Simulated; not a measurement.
# GdSe: which magnetic order is lowest

Wanted: the moments of GdSe and the energy of each order that was tried.

Calculated with an electronic-structure code; PBE with U = 6 eV on Gd f; plane-wave spin-polarised DFT, collinear, PAW, self-consistent single point; PAW set soft_1.

Most raw output is cut from this account.

## Step 1: Set-up

Symmetry: Fm-3m, No. 225, cubic system. The conventional cell has a = 5.771 Å, b = 5.771 Å, c = 5.771 Å, α = 90.00°, β = 90.00°, γ = 90.00°. Nearest to Gd lie 6 Se at 2.89 Å. Nearest to Se lie 6 Gd at 2.89 Å. Farther neighbours and most contacts between anions are not listed.

## Step 2: Run 1 (ferro +)

The first start has every moment pointing the same way.

Contents of input.yaml:

```yaml
crystal:
  lattice:
    - [0.0, 2.8855, 2.8855]
    - [2.8855, 0.0, 2.8855]
    - [2.8855, 2.8855, 0.0]
  atoms:
    - { symbol: Gd, position: [0.0, 0.0, 0.0], spin: 7.0 }
    - { symbol: Se, position: [0.5, 0.5, 0.5] }
magnetization:
  spin_polarized: true
kpoints:
  mp_grid: { grid: [8, 8, 8] }
hamiltonian:
  xc: pbe
  hubbard:
    sites: [{ species: Gd, l: f, u_eff: 6.0 }]
    projectors: ortho-atomic
  pseudopotentials: { kind: paw, paw: { folder: soft_1 } }
scf:
  occupations: { method: fermi_dirac, width: 0.05 }
  lower_state_search: "off"
checkpoint:
  write: ground.run
  compress: false
  write_wavefunctions: false
  write_every: 100000
```

Command:

```console
dft run input.yaml --threads 4 --pin off --max-ram 8192MiB --backend cpu --events-out ev --progress --plain --runs-dir out
```

Run time: 1.6 s. Hardware: 4 threads of Arm Neoverse V2, shared host; peak memory 0.36 GiB; 5.4 s of CPU time.

Site moment by atom:

| atom | site moment (μB) |
| --- | --- |
| Gd1 | 7.09 |
| Se2 | -0.04 |

The run ends ferromagnetic, with moments up to 7.09 μB.

## Step 3: Start 2: antiferro q=(0,0,1/2) +−

Wavevectors q are in fractions of the reciprocal vectors of the first cell as typed.

Now an order with opposed moments, at the same cutoff and smearing.

This order needs a doubled cell of 4 atoms.

input.yaml, the sections that differ from step 2:

```yaml
crystal:
  lattice:
    - [0.0, 2.8855, 2.8855]
    - [2.8855, 0.0, 2.8855]
    - [5.771, 5.771, 0.0]
  atoms:
    - { symbol: Gd, position: [0.0, 0.0, 0.0], spin: 7.0 }
    - { symbol: Gd, position: [0.0, 0.0, 0.5], spin: -7.0 }
    - { symbol: Se, position: [0.5, 0.5, 0.25] }
    - { symbol: Se, position: [0.5, 0.5, 0.75] }
kpoints:
  mp_grid: { grid: [8, 8, 4] }
# magnetization, hamiltonian, scf, checkpoint: as in step 2
```

It took 3.4 s on 4 threads; peak memory 0.62 GiB.

Site moment by atom:

| atom | site moment (μB) |
| --- | --- |
| Gd1 | 7.12 |
| Gd2 | -7.12 |
| Se3 | 0.00 |
| Se4 | 0.00 |

The run ends antiferromagnetic, with moments up to 7.12 μB, 8.68 meV an atom below the first run in free energy.

## Step 4: Run 3 (antiferro q=(0,1/2,1/2) +−)

The density is converged from the given moments; the state reached depends on that start.

This order needs a doubled cell of 4 atoms.

This run holds the same structure in another cell (b 4.081 → 8.161 Å, c 8.161 → 7.068 Å, α 60.0 → 30.0°, β 60.0 → 54.7°).

input.yaml, the sections that differ from step 3:

```yaml
crystal:
  lattice:
    - [0.0, 2.8855, 2.8855]
    - [5.771, 0.0, 5.771]
    - [5.771, 2.8855, 2.8855]
  atoms:
    - { symbol: Gd, position: [0.0, 0.0, 0.0], spin: 7.0 }
    - { symbol: Gd, position: [0.0, 0.5, 0.0], spin: -7.0 }
    - { symbol: Se, position: [0.5, 0.0, 0.5] }
    - { symbol: Se, position: [0.5, 0.5, 0.5] }
kpoints:
  mp_grid: { grid: [8, 4, 8] }
# magnetization, hamiltonian, scf, checkpoint: as in step 3
```

Wall time 4.1 s (4 threads); peak memory 0.63 GiB; 16 s of CPU time.

Site moment by atom:

| atom | site moment (μB) |
| --- | --- |
| Gd1 | 7.08 |
| Gd2 | -7.08 |
| Se3 | 0.01 |
| Se4 | -0.01 |

The run ends antiferromagnetic, with moments up to 7.08 μB, 2.33 meV an atom above the first run in free energy.

## Step 5: Ranking

Lowest of the starts tried; no proof of the ground state. Ranking, by row:

| typed order | final state | order kept | energy over the lowest (meV an atom) | energy (meV a magnetic atom) | largest moment (μB) | net moment (μB a cell) | atoms |
| --- | --- | --- | --- | --- | --- | --- | --- |
| antiferro q=(0,0,1/2) +- | antiferromagnetic | yes | 0 | 0 | 7.123 | 0 | 4 |
| ferro + | ferromagnetic | yes | 8.677 | 17.35 | 7.093 | 7.27 | 2 |
| antiferro q=(0,1/2,1/2) +- | antiferromagnetic | yes | 11.01 | 22.02 | 7.075 | 0 | 4 |

## Step 6: Against a Heisenberg model

Couplings from a run on the lowest state (constrained moments), the nearest shells, then any above a tenth of the largest J:

| pair | distance (Å) | mean J (meV) | range within the shell (meV) |
| --- | --- | --- | --- |
| Gd–Gd | 4.08 | -0.477 | 0.0073 |
| Gd–Gd | 5.77 | -1.91 | 0 |
| Gd–Gd | 7.07 | 0.309 | 0.14 |
| Gd–Gd | 8.16 | -0.0103 | 0.081 |
| Gd–Gd | 9.12 | 0.168 | 0.013 |
| Gd–Gd | 10.00 | 0.0148 | 0.023 |

With E = −Σ J e·e over ordered pairs, summed pair by pair out to 10.80 Å, the orders cost (meV a magnetic atom):

| typed order | self-consistent | from the couplings |
| --- | --- | --- |
| antiferro q=(0,0,1/2) +- | 0.0 | 0.0 |
| ferro + | 17.4 | 18.3 |
| antiferro q=(0,1/2,1/2) +- | 22.0 | 23.7 |

## Step 7: Summary of results

| Quantity | Value |
| --- | --- |
| lowest state found | antiferromagnetic (typed antiferro q=(0,0,1/2) +−) |
| largest site moment in that state | 7.12 μB |
| net moment a cell in that state | 0 μB |
| next state | ferromagnetic, 17.4 meV a magnetic atom higher |

Of the runs that finished, the antiferromagnetic state from the start «antiferro q=(0,0,1/2) +−» lies lowest, with moments up to 7.12 μB, 17 meV a magnetic atom below the next, a ferromagnetic state. The moments on Gd change by no more than 1 % between the orders, so they keep their size. A coupling run on the lowest state with moments reads a negative rotation (-0.68 meV a cell at q = (0.00, -0.50, 0.00) of its cell, a point of a coarse mesh), so another order, collinear or not, may lie lower; for orders in the ranking the self-consistent energies outweigh this reading. The couplings rank the orders as the self-consistent runs do; the largest miss is 1.66 meV, on an order at 22.0 meV.

To bear in mind: Only free energies at a smearing of 0.05 eV are compared; with states at the Fermi level the differences shift at zero width. Only 3 distinct collinear end states were compared; further patterns, canted and longer-period orders are not in the ranking. The cell is a database entry; whether it is the phase that this substance takes at low temperature was not checked, so the results belong to this structure alone. The program's own search for lower states was off in the run that this rests on. The 4f shell is half filled, so it carries no orbital moment to first order.

[Logs and program files are shortened in this print: banners, set-up blocks, solver, clock and traceback lines can be left out without a mark of their own.]

[Logs are printed without paths, hosts, clocks, repeated set-up lines and the standing remarks that a program may print on its own settings, such as how far it seeks lower states.]

[Hosts, paths, dates, database ids (printed as entryN), source tags and the programs' standing remarks are cut or masked in the printed files.]

[Where a cell is said to come from a database of computed structures, the database is the Materials Project.]
